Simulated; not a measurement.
### Te2Mo (P6_3/mmc): lattice thermal conductivity

It takes space group P6_3/mmc (No. 194, hexagonal). The conventional cell has a = 3.557 Å, b = 3.557 Å, c = 15.342 Å, α = 90.00°, β = 90.00°, γ = 120.00°. Nearest to Te lie 3 Mo at 2.74 Å. Mo has 6 Te at 2.74 Å nearest. Farther neighbours and most contacts between anions are not listed.

```
Te Mo
1.0
     3.55665    0.00000    0.00000
    -1.77832    3.08015    0.00000
     0.00000    0.00000   15.34197
Te Mo
4 2
Direct
  0.33333 0.66667 0.63215
  0.66667 0.33333 0.13215
  0.33333 0.66667 0.86785
  0.66667 0.33333 0.36785
  0.33333 0.66667 0.25000
  0.66667 0.33333 0.75000
```

```
method                                     : DFT PBE, scalar-relativistic, plane waves, PAW
program                                    : unnamed code
settings of one run                        : cutoff 420 eV, 8×8×2 k-mesh, fixed occupations, third order supercell 4×4×1, pair cutoff 5.222 Å, distances inside cutoff 4, atoms in the supercell 96, q-mesh of the transport sums 17×17×3, isotopes natural, dipole term asked on, 4×4×1 supercell
cost                                       : 6 runs, 18 min in all on 1 × NVIDIA GB200 with 18 threads of Arm Neoverse V2, shared host (the runs of this entry)
notes                                      : In doubt: the program warns that the response may not be converged on this k-mesh (in some of the runs), which bears on dielectric and field responses. The program’s warnings: phonon interpolation lacks quadrupole term and rigid motions undeclared. The conductivities include the coherence part between close branches; the shares for grains, isotopes, branches and paths are of the relaxation-time populations alone. Cubic couplings among atoms farther apart than the pair cutoff are dropped, and neither the cutoff nor the q-mesh was shown to be converged here. [rest of the remark cut]
highest frequency                          : 283.5 cm⁻¹
Debye temperature from the second moment   : 311 K
κ at 300 K (relaxation time)               : 21.62 W/m/K
κ at 300 K (full solution)                 : 23.77 W/m/K
mean free path at half of κ                : 215 nm
share of κ above the three lowest branches : 0.573
```

The lattice of Te2Mo conducts 23.8 W/(m K) at 300 K by PBE (mean over directions, full solution). The full solution lies +10 % from the relaxation-time value at 300 K.

[Logs are printed without paths, hosts, clocks, repeated set-up lines and the standing remarks that a program may print on its own settings, such as how far it seeks lower states.]

[Hosts, paths, dates, database ids (printed as entryN), source tags and the programs' standing remarks are cut or masked in the printed files.]

[A step with changed settings may run another functional than the one named; its input shows which.]
